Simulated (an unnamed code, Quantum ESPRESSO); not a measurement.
# PrP (Fm-3m): from the cell to the phonon bands, part 2 of 4

Aim: the phonon dispersion of PrP (Fm-3m), checked by a second program.

Quantum ESPRESSO 7.5; DFT PBEsol, scalar-relativistic, plane waves, PseudoDojo norm-conserving, 4f in core pseudopotentials.

So far. Step 2 (A probe with smearing): No gap opens on this mesh, so smearing is kept; the start stands at -0.66 GPa. Step 4 (Ground state): The cell stands at -0.0060 GPa, close enough for phonons. The relaxed cell has a = 5.866 Å (conventional setting).

**7. Phonons on a q mesh**

Linear response treats each wavevector in the unit cell, with no supercell; the 4×4×4 mesh fixes the range of the force constants to be had. The change of the potential is kept for the electron-phonon matrix elements.

The input, ph.in:

```
phonons
 &inputph
    prefix='x',
    outdir='./tmp',
    fildyn='x.dyn',
    tr2_ph=1.0d-18,
    alpha_mix(1)=0.4,
    nmix_ph=8,
    ldisp=.true.,
    nq1=4,
    nq2=4,
    nq3=4,
    electron_phonon='interpolated',
    fildvscf='dvscf',
    el_ph_sigma=0.005,
    el_ph_nsigma=10,
 /
```

The run is started by

```
$ OMP_NUM_THREADS=1 mpirun -n 4 ph.x -nk 4 -in ph.in > ph.out
```

Numbers of over 12 decimals in the logs are rounded to 6 here.

The log of the run:

```text
[banners, grids, parts of the stress and lines that vanish by symmetry left out]
[banner, memory and clock lines left out]
Program PHONON v.7.5

[...]
Exchange-correlation= PBESOL
                           (   1   4  10   8   0   0   0)
[...]
(   8 q-points):
[...]
kinetic-energy cut-off    =      44.0000  Ry
     charge density cut-off    =     176.0000  Ry
     convergence threshold     =      1.0E-18
[...]
Exchange-correlation= PBESOL
                           (   1   4  10   8   0   0   0)
[...]
q = (   0.0000000   0.0000000   0.0000000 )
     49 Sym.Ops. (with q -> -q+G )
     G cutoff =  273.8702  (  13443 G-vectors)     FFT grid: ( 36, 36, 36)
     number of k points=    72  Methfessel-Paxton smearing, width (Ry)=  0.0200
[...]
Mode symmetry, O_h (m-3m)  point group:
[...]
Representation #   1 modes #   1   2   3
[...]
End of self-consistent calculation
     Convergence has been achieved
     Representation #   2 modes #   4   5   6
[...]
End of self-consistent calculation
     Convergence has been achieved
[...]
q = (    0.000000000   0.000000000   0.000000000 )
[...]
freq (    1) =      -0.155803 [THz] =      -5.197024 [cm-1]
     freq (    2) =      -0.155803 [THz] =      -5.197024 [cm-1]
     freq (    3) =      -0.155803 [THz] =      -5.197024 [cm-1]
     freq (    4) =       6.361514 [THz] =     212.197271 [cm-1]
     freq (    5) =       6.361514 [THz] =     212.197271 [cm-1]
     freq (    6) =       6.361514 [THz] =     212.197271 [cm-1]
[...]
Mode symmetry, O_h (m-3m)  point group:
     freq (   1-   3) =         -5.2  [cm-1]   --> T_1u G_15  G_4- I
     freq (   4-   6) =        212.2  [cm-1]   --> T_1u G_15  G_4- I
[...]
lambda(    1)=  0.0000   gamma=    0.03 GHz
     lambda(    2)=  0.0000   gamma=    0.03 GHz
     lambda(    3)=  0.0000   gamma=    0.03 GHz
     lambda(    4)=  0.1582   gamma=   11.92 GHz
     lambda(    5)=  0.1686   gamma=   12.70 GHz
     lambda(    6)=  0.1515   gamma=   11.41 GHz
[...]
Mode symmetry, C_3v (3m)   point group:
[...]
Representation #   1 mode #   1
[...]
End of self-consistent calculation
     Convergence has been achieved
     Representation #   2 mode #   2
[...]
End of self-consistent calculation
     Convergence has been achieved
     Representation #   3 modes #   3   4
[...]
Convergence has been achieved
     Representation #   4 modes #   5   6
[...]
Convergence has been achieved
[...]
q = (   -0.176776695   0.176776695  -0.176776695 )
[...]
freq (    1) =       2.323680 [THz] =      77.509619 [cm-1]
     freq (    2) =       2.323680 [THz] =      77.509619 [cm-1]
     freq (    3) =       3.354575 [THz] =     111.896584 [cm-1]
     freq (    4) =       6.904845 [THz] =     230.320832 [cm-1]
     freq (    5) =       6.904845 [THz] =     230.320832 [cm-1]
     freq (    6) =       8.512455 [THz] =     283.944931 [cm-1]
[...]
Mode symmetry, C_3v (3m)   point group:
     freq (   1-   2) =         77.5  [cm-1]   --> E    L_3
     freq (   3-   3) =        111.9  [cm-1]   --> A_1  L_1
     freq (   4-   5) =        230.3  [cm-1]   --> E    L_3
     freq (   6-   6) =        283.9  [cm-1]   --> A_1  L_1
[...]
lambda(    1)=  0.0005   gamma=    0.00 GHz
     lambda(    2)=  0.0005   gamma=    0.01 GHz
     lambda(    3)=  0.0014   gamma=    0.03 GHz
     lambda(    4)=  0.0016   gamma=    0.14 GHz
     lambda(    5)=  0.0016   gamma=    0.14 GHz
     lambda(    6)=  0.0042   gamma=    0.56 GHz
[...]
Mode symmetry, D_3d (-3m)  point group:
[...]
Representation #   1 mode #   1
[...]
Convergence has been achieved
     Representation #   2 modes #   2   3
[...]
Convergence has been achieved
     Representation #   3 mode #   4
[...]
Convergence has been achieved
     Representation #   4 modes #   5   6
[...]
Convergence has been achieved
[...]
q = (    0.353553391  -0.353553391   0.353553391 )
[...]
freq (    1) =       3.246816 [THz] =     108.302128 [cm-1]
     freq (    2) =       3.246816 [THz] =     108.302128 [cm-1]
[...]
Mode symmetry, D_3d (-3m)  point group:
     freq (   1-   2) =        108.3  [cm-1]   --> E_g  L_3
     freq (   3-   3) =        169.7  [cm-1]   --> A_1g L_1
     freq (   4-   5) =        240.7  [cm-1]   --> E_u  L_3'
     freq (   6-   6) =        289.7  [cm-1]   --> A_2u L_2'
[...]
lambda(    1)=  0.0000   gamma=    0.00 GHz
     lambda(    2)=  0.0000   gamma=    0.00 GHz
[...]
Mode symmetry, C_4v (4mm)  point group:
[...]
Convergence has been achieved
[...]
Convergence has been achieved
[...]
Convergence has been achieved
[...]
Convergence has been achieved
[...]
q = (    0.000000000   0.353553391   0.000000000 )
[...]
Mode symmetry, C_4v (4mm)  point group:
     freq (   1-   2) =         64.5  [cm-1]   --> E    G_5 D_5
     freq (   3-   3) =        125.5  [cm-1]   --> A_1  G_1 D_1
     freq (   4-   5) =        224.0  [cm-1]   --> E    G_5 D_5
     freq (   6-   6) =        271.2  [cm-1]   --> A_1  G_1 D_1
[...]
Mode symmetry, C_s (m)     point group:
[...]
q = (    0.530330086  -0.176776695   0.530330086 )
[...]
Mode symmetry, C_s (m)     point group:
     freq (   1-   1) =        104.7  [cm-1]   --> A''
     freq (   2-   2) =        114.6  [cm-1]   --> A'
     freq (   3-   3) =        142.2  [cm-1]   --> A'
     freq (   4-   4) =        231.0  [cm-1]   --> A''
     freq (   5-   5) =        246.8  [cm-1]   --> A'
     freq (   6-   6) =        271.2  [cm-1]   --> A'
[...]
Mode symmetry, C_2v (mm2)  point group:
[...]
q = (    0.353553391   0.000000000   0.353553391 )
[...]
Mode symmetry, C_2v (mm2)  point group:
     freq (   1-   1) =         90.6  [cm-1]   --> B_2  D_4  S_4
     freq (   2-   2) =        109.1  [cm-1]   --> B_1  D_3  S_3
     freq (   3-   3) =        150.1  [cm-1]   --> A_1  D_1  S_1
     freq (   4-   4) =        242.2  [cm-1]   --> B_2  D_4  S_4
     freq (   5-   5) =        242.5  [cm-1]   --> B_1  D_3  S_3
     freq (   6-   6) =        280.6  [cm-1]   --> A_1  D_1  S_1
[...]
Mode symmetry, D_4h(4/mmm) point group:
[...]
Convergence has been achieved
[...]
Convergence has been achieved
[...]
Convergence has been achieved
[...]
Convergence has been achieved
[...]
q = (    0.000000000  -0.707106781   0.000000000 )
[...]
freq (    5) =       6.484105 [THz] =     216.286447 [cm-1]
     freq (    6) =       7.557380 [THz] =     252.087052 [cm-1]
[...]
Mode symmetry, D_4h(4/mmm) point group:
     freq (   1-   2) =         97.2  [cm-1]   --> E_u  X_5' M_5'
     freq (   3-   3) =        128.6  [cm-1]   --> A_2u X_4' M_4'
     freq (   4-   5) =        216.3  [cm-1]   --> E_u  X_5' M_5'
     freq (   6-   6) =        252.1  [cm-1]   --> A_2u X_4' M_4'
[...]
lambda(    5)=  0.4238   gamma=   33.15 GHz
     lambda(    6)=  0.0429   gamma=    4.56 GHz
[...]
Mode symmetry, D_2d (-42m) point group:
[...]
Representation #   1 mode #   1
[...]
Convergence has been achieved
     Representation #   2 mode #   2
[...]
Convergence has been achieved
     Representation #   3 modes #   3   4
[...]
End of self-consistent calculation
     Convergence has been achieved
     Representation #   4 modes #   5   6
[...]
End of self-consistent calculation
     Convergence has been achieved
[...]
q = (   -0.353553391  -0.707106781   0.000000000 )
[...]
freq (    1) =       3.413535 [THz] =     113.863274 [cm-1]
     freq (    2) =       3.413535 [THz] =     113.863274 [cm-1]
     freq (    3) =       4.082158 [THz] =     136.166134 [cm-1]
     freq (    4) =       7.315080 [THz] =     244.004793 [cm-1]
     freq (    5) =       7.315080 [THz] =     244.004793 [cm-1]
     freq (    6) =       7.881458 [THz] =     262.897136 [cm-1]
[...]
Mode symmetry, D_2d (-42m) point group:
     freq (   1-   2) =        113.9  [cm-1]   --> E    X_5  W_3
     freq (   3-   3) =        136.2  [cm-1]   --> A_1  X_1  W_1
     freq (   4-   5) =        244.0  [cm-1]   --> E    X_5  W_3
     freq (   6-   6) =        262.9  [cm-1]   --> B_2  X_3  W_2
[...]
lambda(    1)=  0.0177   gamma=    0.38 GHz
     lambda(    2)=  0.0178   gamma=    0.39 GHz
     lambda(    3)=  0.0073   gamma=    0.23 GHz
     lambda(    4)=  0.0341   gamma=    3.39 GHz
     lambda(    5)=  0.0343   gamma=    3.41 GHz
     lambda(    6)=  0.0142   gamma=    1.65 GHz
[...]
5  -0.707106781  -0.353553391   0.000000000
          6  -0.000000000  -0.353553391  -0.707106781


[key lines of the parts left out:]
the Fermi energy is     9.6768 ev
```

Read from the output:

- largest acoustic frequency at the zone centre before the sum rule: -5.2 cm⁻¹
- highest optical zone-centre mode (no LO-TO term): 212.2 cm⁻¹
- lowest optical zone-centre mode: 212.2 cm⁻¹
- lowest mode on the q mesh (acoustic ones at the zone centre apart): 64.5 cm⁻¹

Frequencies (cm⁻¹) at each irreducible wavevector; negative means imaginary. Frequencies by wavevector:

| q (fractions) | star | mode 1 | mode 2 | mode 3 | mode 4 | mode 5 | mode 6 |
| --- | --- | --- | --- | --- | --- | --- | --- |
| 0 0 0 | 1 | -5.2 | -5.2 | -5.2 | 212.2 | 212.2 | 212.2 |
| 0 0 0.25 | 8 | 77.51 | 77.51 | 111.9 | 230.3 | 230.3 | 283.9 |
| 0 0 -0.5 | 4 | 108.3 | 108.3 | 169.7 | 240.7 | 240.7 | 289.8 |
| 0 0.25 0.25 | 6 | 64.5 | 64.5 | 125.5 | 224 | 224 | 271.2 |
| 0 0.25 -0.5 | 24 | 104.7 | 114.5 | 142.2 | 231 | 246.8 | 271.2 |
| 0 0.25 -0.25 | 12 | 90.64 | 109.1 | 150.1 | 242.2 | 242.5 | 280.6 |
| 0 -0.5 -0.5 | 3 | 97.23 | 97.23 | 128.6 | 216.3 | 216.3 | 252.1 |
| 0.25 -0.5 -0.25 | 6 | 113.9 | 113.9 | 136.2 | 244 | 244 | 262.9 |

Couplings of single modes at a Gaussian broadening of 0.02 Ry, as ph.x prints them; it sets λ to zero for modes under 20 cm⁻¹. Mode couplings, the first 40 of 42 rows:

| q (fractions) | mode | frequency (cm⁻¹) | λ | linewidth γ (GHz) |
| --- | --- | --- | --- | --- |
| 0 0 0.25 | 1 | 77.51 | 5.00e-4 | 0 |
| 0 0 0.25 | 2 | 77.51 | 5.00e-4 | 0.01 |
| 0 0 0.25 | 3 | 111.9 | 0.0014 | 0.03 |
| 0 0 0.25 | 4 | 230.3 | 0.0016 | 0.14 |
| 0 0 0.25 | 5 | 230.3 | 0.0016 | 0.14 |
| 0 0 0.25 | 6 | 283.9 | 0.0042 | 0.56 |
| 0 0 -0.5 | 1 | 108.3 | 0 | 0 |
| 0 0 -0.5 | 2 | 108.3 | 0 | 0 |
| 0 0 -0.5 | 3 | 169.7 | 0 | 0 |
| 0 0 -0.5 | 4 | 240.7 | 0 | 0 |
| 0 0 -0.5 | 5 | 240.7 | 0 | 0 |
| 0 0 -0.5 | 6 | 289.8 | 0 | 0 |
| 0 0.25 0.25 | 1 | 64.5 | 0.0195 | 0.14 |
| 0 0.25 0.25 | 2 | 64.5 | 0.0251 | 0.17 |
| 0 0.25 0.25 | 3 | 125.5 | 0.0437 | 1.15 |
| 0 0.25 0.25 | 4 | 224 | 0.2415 | 20.27 |
| 0 0.25 0.25 | 5 | 224 | 0.251 | 21.07 |
| 0 0.25 0.25 | 6 | 271.2 | 0.0401 | 4.93 |
| 0 0.25 -0.5 | 1 | 104.7 | 0.0015 | 0.03 |
| 0 0.25 -0.5 | 2 | 114.5 | 7.00e-4 | 0.02 |
| 0 0.25 -0.5 | 3 | 142.2 | 5.00e-4 | 0.02 |
| 0 0.25 -0.5 | 4 | 231 | 0.0068 | 0.61 |
| 0 0.25 -0.5 | 5 | 246.8 | 0.0013 | 0.13 |
| 0 0.25 -0.5 | 6 | 271.2 | 0.0011 | 0.14 |
| 0 0.25 -0.25 | 1 | 90.64 | 5.00e-4 | 0.01 |
| 0 0.25 -0.25 | 2 | 109.1 | 1.00e-4 | 0 |
| 0 0.25 -0.25 | 3 | 150.1 | 0.0029 | 0.11 |
| 0 0.25 -0.25 | 4 | 242.2 | 2.00e-4 | 0.02 |
| 0 0.25 -0.25 | 5 | 242.5 | 0.0047 | 0.46 |
| 0 0.25 -0.25 | 6 | 280.6 | 0.0032 | 0.42 |
| 0 -0.5 -0.5 | 1 | 97.23 | 0.0519 | 0.82 |
| 0 -0.5 -0.5 | 2 | 97.23 | 0.0473 | 0.75 |
| 0 -0.5 -0.5 | 3 | 128.6 | 0.0383 | 1.06 |
| 0 -0.5 -0.5 | 4 | 216.3 | 0.4132 | 32.32 |
| 0 -0.5 -0.5 | 5 | 216.3 | 0.4238 | 33.15 |
| 0 -0.5 -0.5 | 6 | 252.1 | 0.0429 | 4.56 |
| 0.25 -0.5 -0.25 | 1 | 113.9 | 0.0177 | 0.38 |
| 0.25 -0.5 -0.25 | 2 | 113.9 | 0.0178 | 0.39 |
| 0.25 -0.5 -0.25 | 3 | 136.2 | 0.0073 | 0.23 |
| 0.25 -0.5 -0.25 | 4 | 244 | 0.0341 | 3.39 |

Optical modes; normalised displacements of the dynamical-matrix file. The modes at Γ (shares of kinetic energy by element, %):

| mode | frequency (cm⁻¹) | symmetry | Pr % | P % |
| --- | --- | --- | --- | --- |
| 1 | 212.2 | T1u | 18 | 82 |
| 2 | 212.2 | T1u | 18 | 82 |
| 3 | 212.2 | T1u | 18 | 82 |

Displacements in mode 1 (212.2 cm⁻¹), the largest set to 1:
```
Pr1  0.10 -0.11  0.22
P2  -0.48  0.48 -1.00
```

The acoustic modes at Γ come out as far as 5.2 cm⁻¹ from zero, where they should vanish, a small numerical error.

**8. Force constants in real space**

The dynamical matrices of the mesh are Fourier-transformed to force constants in real space.

The input, q2r.in:

```
 &input
    fildyn='x.dyn',
    zasr='crystal',
    flfrc='x.fc',
    la2F=.true.,
 /
```

The run is started by

```
$ q2r.x < q2r.in > q2r.out
```

The log of the run:

```text
[banners, grids, parts of the stress and lines that vanish by symmetry left out]
[banner, memory and clock lines left out]
Program Q2R v.7.5

  reading grid info from file x.dyn0

  reading force constants from file x.dyn1
  Dielectric Tensor not found
  nqs=            1
 q=   0.00000000  0.00000000  0.00000000
  reading force constants from file x.dyn2
  nqs=            8
 q=  -0.17677670  0.17677670 -0.17677670
[...]
reading force constants from file x.dyn7
  nqs=            3
[...]
reading force constants from file x.dyn8
  nqs=            6
[...]
q=  -0.70710678 -0.35355339  0.00000000
 q=  -0.00000000 -0.35355339 -0.70710678

      q-space grid ok, #points =   64

      fft-check success (sum of imaginary terms < 10^-12)

   Preparing gamma for a2F

 Broadening =      0.005
      q-space grid ok, #points =   64

      fft-check success (sum of imaginary terms < 10^-12)

 Broadening =      0.010
[...]
Broadening =      0.045
      q-space grid ok, #points =   64

      fft-check success (sum of imaginary terms < 10^-12)

 Broadening =      0.050
      q-space grid ok, #points =   64

      fft-check success (sum of imaginary terms < 10^-12)
```

**9. Interpolated phonon bands**

From the force constants any wavevector is cheap; points of the mesh come back as solved, but for the sum rule and, in polar crystals, the LO-TO term at Γ; the rest is interpolation.

The input, matdyn.in:

```
 &input
    asr='crystal',
    flfrc='x.fc',
    flfrq='x.freq',
    flvec='x.modes',
    q_in_band_form=.true.,
    q_in_cryst_coord=.true.,
 /
8
  0.0000000   0.0000000   0.0000000  12  ! GAMMA
  0.0000000   0.5000000   0.5000000  12  ! X
  0.0000000   0.6250000   0.3750000   1  ! U
 -0.3750000   0.3750000   0.0000000  12  ! K
  0.0000000   0.0000000   0.0000000  12  ! GAMMA
  0.0000000   0.5000000   0.0000000  12  ! L
 -0.2500000   0.5000000   0.2500000  12  ! W
  0.0000000   0.5000000   0.5000000   1  ! X
```

The run is started by

```
$ matdyn.x -in matdyn.in > matdyn.out
```

The log of the run:

```text
[banner, memory and clock lines left out]
Program MATDYN v.7.5

 mass for atomic type   1 not given; uses mass from file x.fc
 mass for atomic type   2 not given; uses mass from file x.fc
 Norm of the difference between old and new effective charges:    0.000000

 Norm of the difference between old and new force-constants:   3.91733e-05

     Message from routine matdyn:
     Z* not found in file x.fc, TO-LO splitting at q=0 will be absent!
     Message from routine matdyn:
     Z* not found in file x.fc, TO-LO splitting at q=0 will be absent!

Note: The following floating-point exceptions are signalling: IEEE_UNDERFLOW_FLAG
```

This step gave:

| Quantity | Value |
| --- | --- |
| lowest frequency on the path | 0 cm⁻¹ |
| mean frequency | 179.8 cm⁻¹ |
| Debye temperature (second moment) | 360 K |
| logarithmic mean frequency | 163.2 cm⁻¹ |

Matdyn.x, sum rule crystal. Phonon branches along the path, in cm⁻¹:

| point | branch 1 | branch 2 | branch 3 | branch 4 | branch 5 | branch 6 |
| --- | --- | --- | --- | --- | --- | --- |
| Γ | 0 | 0 | 0 | 212 | 212 | 212 |
| halfway | 64 | 64 | 126 | 224 | 224 | 271 |
| X | 97 | 97 | 129 | 216 | 216 | 252 |
| halfway | 102 | 109 | 127 | 221 | 234 | 251 |
| U | 111 | 120 | 132 | 230 | 248 | 263 |
| jump to K | 111 | 120 | 132 | 230 | 248 | 263 |
| halfway | 73 | 94 | 129 | 237 | 237 | 281 |
| Γ | 0 | 0 | 0 | 212 | 212 | 212 |
| halfway | 78 | 78 | 112 | 230 | 230 | 284 |
| L | 108 | 108 | 170 | 241 | 241 | 290 |
| halfway | 113 | 113 | 152 | 240 | 244 | 280 |
| W | 114 | 114 | 136 | 244 | 244 | 263 |
| halfway | 103 | 119 | 125 | 230 | 241 | 250 |
| X | 97 | 97 | 129 | 216 | 216 | 252 |

The phonon branches as a text plot (rows in cm⁻¹):

```
    289 |                                   *********
    277 |      *          ********         *         ***
    264 |     * ***      *        *                     ****
    252 |    *     *********       *      *                 *****
    240 |   *           * *******        *   **************** *
    228 |  * *****     ***       ****   * ***                ***
    215 |****     ******           *******                     **
    203 |
    191 |
    178 |
    166 |                                       *****
    154 |                   ***                *     **
    141 |        **       **   *              *        *****
    129 |      **  *******      *            *              *****
    117 |     *         ******   *          *        ******** *
    105 |             ****  ****               ******       ****
     92 |    *    ****        * * *        * **                 *
     80 |   *    *             * * *      * *
     68 |      **               ***      * *
     55 |  *  *                   ***     *
     43 |   **                     **   **
     31 | **                        *** *
     18 | *                          **
      6 |*                             *
         Γ           X  U|K            Γ         L        W     X
```

Lowest modes at the softest wavevector of the mesh; phase exp(i q.(R + tau)). The modes at q = (0.250, 0.000, 0.250) (shares of kinetic energy by element, %):

| mode | frequency (cm⁻¹) | Pr % | P % |
| --- | --- | --- | --- |
| 1 | 64.5 | 86 | 14 |
| 2 | 64.5 | 86 | 14 |
| 3 | 125.5 | 97 | 3 |
| 4 | 224.0 | 14 | 86 |
| 5 | 224.0 | 14 | 86 |
| 6 | 271.2 | 3 | 97 |

Displacements in mode 1 (64.5 cm⁻¹), the largest set to 1, in the home cell (x, y, z of the real part, then of the imaginary part):
```
Pr1  0.00  0.00  1.00  0.00  0.00  0.00
P2   0.00  0.00  0.00  0.00  0.00 -0.85
```

Displacements in mode 3 (125.5 cm⁻¹), the largest set to 1, in the home cell (x, y, z of the real part, then of the imaginary part):
```
Pr1  1.00  0.00  0.00  0.00  0.00  0.00
P2   0.00  0.00  0.00 -0.39  0.00  0.00
```

Force constants by pair (phonopy on the run's constants); pairs near half the supercell's span include their periodic images. Pair force constants, by row:

| atom | neighbour | distance (Å) | third of the trace (eV/Å²) | along the pair's line (eV/Å²) |
| --- | --- | --- | --- | --- |
| Pr1 | itself | 0 | 8.13 | – |
| Pr1 | P | 2.933 | -0.8802 | -1.749 |
| Pr1 | Pr | 4.148 | -0.2236 | -1.061 |
| Pr1 | P | 5.08 | -0.0282 | 0.0029 |
| Pr1 | Pr | 5.866 | -0.1796 | -0.565 |
| Pr1 | P | 6.558 | 0.0519 | 0.175 |
| Pr1 | Pr | 7.184 | 0.0135 | 0.0187 |
| P2 | itself | 0 | 6.775 | – |
| P2 | Pr | 2.933 | -0.8802 | -1.749 |
| P2 | P | 4.148 | -0.0755 | -0.4431 |
| P2 | Pr | 5.08 | -0.0282 | 0.0029 |
| P2 | P | 5.866 | -0.1917 | -0.5264 |
| P2 | Pr | 6.558 | 0.0519 | 0.175 |
| P2 | P | 7.184 | 0.0041 | -0.0031 |

Harmonic mean-square displacement, third of the trace. Mean-square displacements:

| T (K) | Pr1 U_eq (Å²) | P2 U_eq (Å²) |
| --- | --- | --- |
| 0 | 0.00111 | 0.00243 |
| 100 | 0.00192 | 0.00294 |
| 300 | 0.00503 | 0.00595 |
| 600 | 0.00992 | 0.01127 |

Mode patterns, pair constants, displacements and means over the zone were worked out by phonopy from the force constants of q2r.x.

All branches are real along the path.

(Part 2 of 4 ends here.)

[Host names and launcher messages were left out of these logs when they were recorded.]

[Logs are printed without paths, hosts, clocks, repeated set-up lines and the standing remarks that a program may print on its own settings, such as how far it seeks lower states.]

[Hosts, paths, dates, database ids (printed as entryN), source tags and the programs' standing remarks are cut or masked in the printed files.]
